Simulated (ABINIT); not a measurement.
# Iridium (Fm-3m): phonons and their coupling to the electrons, part 2 of 2

How strong is the electron-phonon coupling in Iridium (Fm-3m)?

ABINIT 10.8.3; DFT PBE, scalar-relativistic, plane waves, PseudoDojo norm-conserving pseudopotentials.

So far, electron-phonon coupling constant: step 10 (electron-phonon sums) 0.538. Also logarithmic mean frequency weighted by the coupling (K): step 10 205. The relaxed cell has a = 3.867 Å (conventional setting).

The database entry behind the starting cell differs from later determinations by our own check (0.1 to 0.3 % short, probably kX units), so it need not match the best structure at ambient conditions.

### Step 11. Electron-phonon sums

The same sum with Gaussians of 0.14 eV shows how far λ hangs on the way of summing.

File eph.abi:

```
# electron-phonon driver
optdriver 7
eph_task 1
getwfk_filepath "nscfo_WFK"
getddb_filepath "all_DDB"
getdvdb_filepath "all_DVDB"
ddb_ngqpt 4 4 4
eph_intmeth 1
eph_fsmear 0.005
eph_fsewin 0.15
symdynmat 0
dipdip 0
dipquad 0
quadquad 0
ph_ngqpt 12 12 12
ph_nqshift 1
ph_qshift 0.0 0.0 0.0
ph_intmeth 1
ph_smear 3.0 meV
ph_ndivsm 8
ph_nqpath 3
ph_qpath 
    0.0 0.0 0.0
    0.5 0.0 0.5
    0.625 0.25 0.625
prtphdos 0

# basis, mesh and filling
ecut 30.0
ngkpt 36 36 36
nshiftk 1
shiftk 0.0 0.0 0.0
istwfk *1
occopt 7
tsmear 0.01
nband 15
nstep 100
diemac 1000000.0
prtebands 0
prtgsr 0

# cell and atoms
acell 3*1.0 Angstrom
rprim 
    0.0 1.933734599 1.933734599
    1.933734599 0.0 1.933734599
    1.933734599 1.933734599 0.0
ntypat 1
znucl 77
natom 1
typat 1
xred 
    0.0 0.0 0.0
pp_dirpath "./pseudo"
pseudos "Ir.upf"
```

Run with:

```sh
> OMP_NUM_THREADS=1 mpirun -n 8 abinit eph.abi > eph.log
```

The job ended after 12 min (8 MPI ranks of AMD EPYC 7B13 (Zen 3), shared host; 1.6 h of CPU time).

This step gave:

| Quantity | Value |
| --- | --- |
| electron-phonon coupling constant | 0.4761 |
| logarithmic mean frequency weighted by the coupling | 201.4 K |

Couplings of single modes at the solved wavevectors; frequencies and widths converted from Hartree. Mode couplings:

```csv
q (fractions),mode,frequency (cm⁻¹),lambda,linewidth (GHz)
0.25 0 0,1,85.3,0.1898,15.19
0.25 0 0,2,85.3,0.1898,15.19
0.25 0 0,3,163.4,0.084,24.65
0.5 0 0,1,113.8,0.155,22.07
0.5 0 0,2,113.8,0.155,22.07
0.5 0 0,3,193.5,0.0814,33.53
0.25 0.25 0,1,111.4,0.1326,18.11
0.25 0.25 0,2,111.4,0.1326,18.11
0.25 0.25 0,3,174.7,0.0275,9.23
0.5 0.25 0,1,132.7,0.1558,30.2
0.5 0.25 0,2,148.6,0.2319,56.35
0.5 0.25 0,3,182.2,0.1455,53.15
-0.25 0.25 0,1,123.6,0.1379,23.16
-0.25 0.25 0,2,137.7,0.231,48.14
-0.25 0.25 0,3,182.9,0.1291,47.51
0.5 0.5 0,1,141.3,0.136,29.87
0.5 0.5 0,2,141.3,0.136,29.87
0.5 0.5 0,3,191.1,0.1717,68.96
-0.25 0.5 0.25,1,157.6,0.1512,41.3
-0.25 0.5 0.25,2,164.5,0.2022,60.15
-0.25 0.5 0.25,3,164.5,0.2022,60.15
```

ω_log is not in the output file: it is worked out here from the mode couplings with the weights of the stars. The run also writes an interpolated α²F; it is smeared by 3 meV, which distorts soft spectra, and is not used here.

λ sums to 0.48 on the q mesh, where the acoustic modes at Γ count as zero, against 0.54 by tetrahedra; the strongest single coupling, 0.23, is that of mode 2 at q = (0.5 0.25 0).

### Step 12. Electron-phonon sums

The same sum with Gaussians of 0.27 eV shows how far λ hangs on the way of summing.

Changes to eph.abi since step 11:

```diff
@@ -8,3 +8,3 @@
 eph_intmeth 1
-eph_fsmear 0.005
+eph_fsmear 0.01
 eph_fsewin 0.15
```

The job ended after 12 min (8 MPI ranks).

Numbers from this step:

```
electron-phonon coupling constant                   : 0.4495
logarithmic mean frequency weighted by the coupling : 201.5 K
```

Couplings of single modes at the solved wavevectors; frequencies and widths converted from Hartree. Mode couplings:

```
 q (fractions)  mode  frequency (cm⁻¹)  lambda  linewidth (GHz)
      0.25 0 0     1              85.3  0.1661            13.29
      0.25 0 0     2              85.3  0.1661            13.29
      0.25 0 0     3             163.4  0.0792            23.24
       0.5 0 0     1             113.8  0.1602            22.81
       0.5 0 0     2             113.8  0.1602            22.81
       0.5 0 0     3             193.5  0.0867            35.72
   0.25 0.25 0     1             111.4  0.1298            17.72
   0.25 0.25 0     2             111.4  0.1298            17.72
   0.25 0.25 0     3             174.7  0.0393             13.2
    0.5 0.25 0     1             132.7  0.1438            27.86
    0.5 0.25 0     2             148.6  0.2057            49.98
    0.5 0.25 0     3             182.2  0.1345            49.12
  -0.25 0.25 0     1             123.6  0.1532            25.74
  -0.25 0.25 0     2             137.7  0.2082            43.38
  -0.25 0.25 0     3             182.9  0.1084            39.89
     0.5 0.5 0     1             141.3  0.1697            37.28
     0.5 0.5 0     2             141.3  0.1697            37.28
     0.5 0.5 0     3             191.1   0.151            60.66
-0.25 0.5 0.25     1             157.6   0.163            44.51
-0.25 0.5 0.25     2             164.5  0.1962            58.36
-0.25 0.5 0.25     3             164.5  0.1962            58.36
```

ω_log is not in the output file: it is worked out here from the mode couplings with the weights of the stars. The run also writes an interpolated α²F; it is smeared by 3 meV, which distorts soft spectra, and is not used here.

λ sums to 0.45 on the q mesh, where the acoustic modes at Γ count as zero, against 0.54 by tetrahedra; the strongest single coupling, 0.21, is that of mode 2 at q = (-0.25 0.25 0).

### Step 13. The ways of summing compared

On a dense enough mesh, tetrahedra and narrow Gaussians give the same coupling.

λ by way of summing:

| Fermi-surface sums | lambda (q mesh) | ω_log (K) | CPU time (s) |
| --- | --- | --- | --- |
| tetrahedra | 0.5385 | 204.9 | 2155 |
| Gaussian 0.005 Ha | 0.4761 | 201.4 | 5793 |
| Gaussian 0.01 Ha | 0.4495 | 201.5 | 5725 |

An estimate of Tc was made after this but is left out: it hangs exponentially on λ, which these sums or this cell don't settle.

On the q mesh λ spans 0.45 to 0.54, the two Gaussian sums agreeing with each other and not with the tetrahedra, so it is not settled.

### Step 14. Outcome

| Item | Value |
| --- | --- |
| space group after relaxation | Fm-3m |
| volume per atom | 14.5 Å³ |
| q mesh | 4×4×4 |
| lowest mode on the q mesh (acoustic ones at the zone centre apart) | 85.2 cm⁻¹ |
| zero-point energy per atom | 26.8 meV |
| heat capacity at 300 K | 23.9 J/(mol atoms K) |
| vibrational entropy at 300 K | 35.4 J/(mol atoms K) |
| electron-phonon coupling constant | 0.538 |
| logarithmic mean frequency weighted by the coupling | 204.9 K |
| density of states at the Fermi level | 0.942 states/eV/cell |
| imaginary modes on the q mesh | none |

**Reading.** These meshes don't fix the electron-phonon coupling of Iridium (Fm-3m): λ on the q mesh runs from 0.45 to 0.54 with the way of summing. Iridium (Fm-3m) is dynamically stable on the 4×4×4 mesh; its spectrum reaches 194 cm⁻¹. The base run prints -0.87 GPa, mostly the error of a finite basis; the relaxation, with a smoothed and higher cutoff, had brought the cell to rest. These are harmonic frequencies at zero temperature: anharmonic shifts and linewidths and thermal expansion are left out. Spin-orbit coupling is left out, which can matter for the heavy elements here. In a metal the frequencies hang on the k mesh and the smearing, most of all near Kohn anomalies.

[Host names and launcher messages were left out of these logs when they were recorded.]

[Logs are printed without paths, hosts, clocks, repeated set-up lines and the standing remarks that a program may print on its own settings, such as how far it seeks lower states.]

[Hosts, paths, dates, database ids (printed as entryN), source tags and the programs' standing remarks are cut or masked in the printed files.]
